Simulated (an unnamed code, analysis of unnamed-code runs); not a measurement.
**Core levels around Zn_Mg in MgO (Fm-3m)**

The cell holds 54 atoms: 26 Mg, 27 O and 1 Zn. Its edges and angles: a = 8.941 Å, b = 8.941 Å, c = 8.941 Å, α = 60.0°, β = 60.0°, γ = 60.0°. It derives from MgO (space group Fm-3m). Nearest the centre at fractional (0.667, 0.667, 0.333): Zn51 at 0.01 Å, O46 at 2.13 Å, O44 at 2.13 Å, O50 at 2.13 Å, O28 at 2.13 Å, O34 at 2.13 Å, O32 at 2.14 Å, Mg9 at 2.97 Å.

| Property | Result |
| --- | --- |
| method | plane-wave PAW DFT, PBEsol; core-level binding energies by total-energy differences with a full core hole, atom by atom; PAW set soft_1 |
| program | unnamed code |
| settings | cutoff 420 eV, 1×1×1 k-mesh, smearing width 0.01 eV, host energy dense -1237.94 eV/atom, host miss at planned k 0.047773 eV/atom, planned k 1x1x1 Gamma-centred, labelled O_a: 5, Mg_b: 40, Zn_c: 50, O_d: 45, Mg_e: 8, O_f: 7, Mg_g: 10, PAW set soft 1, cell from the host's, relaxed in a run of its own |
| cost | 1 run, 86 s in all on 4 threads of Arm Neoverse V1, shared host (the runs of this entry) |
| notes | One k-point samples the zone, so gaps and level spacings can miss the band edges. Limits: sampling at the zone centre alone can move energies of charged and open-shell states by tenths of an eV or more in cells of this size; the images are only 8.9 Å apart; PBEsol makes the gap too small and tends to spread out bound carriers. |
| shift of O 1s on O46, 2.1 Å from the centre | -0.09 eV |
| shift of O 1s on O8, 3.6 Å from the centre | -0.05 eV |
| shift of Mg 1s on Mg11, 4.2 Å from the centre | -0.03 eV |

The largest shift is -0.09 eV, on O46: under the 0.1 to 0.2 eV that photoemission resolves. Total-energy differences hold the final-state screening. The far atom is only some ångströms off, so it stands for the bulk roughly; holes see their images.

[Hosts, paths, dates, database ids (printed as entryN), source tags and the programs' standing remarks are cut or masked in the printed files.]
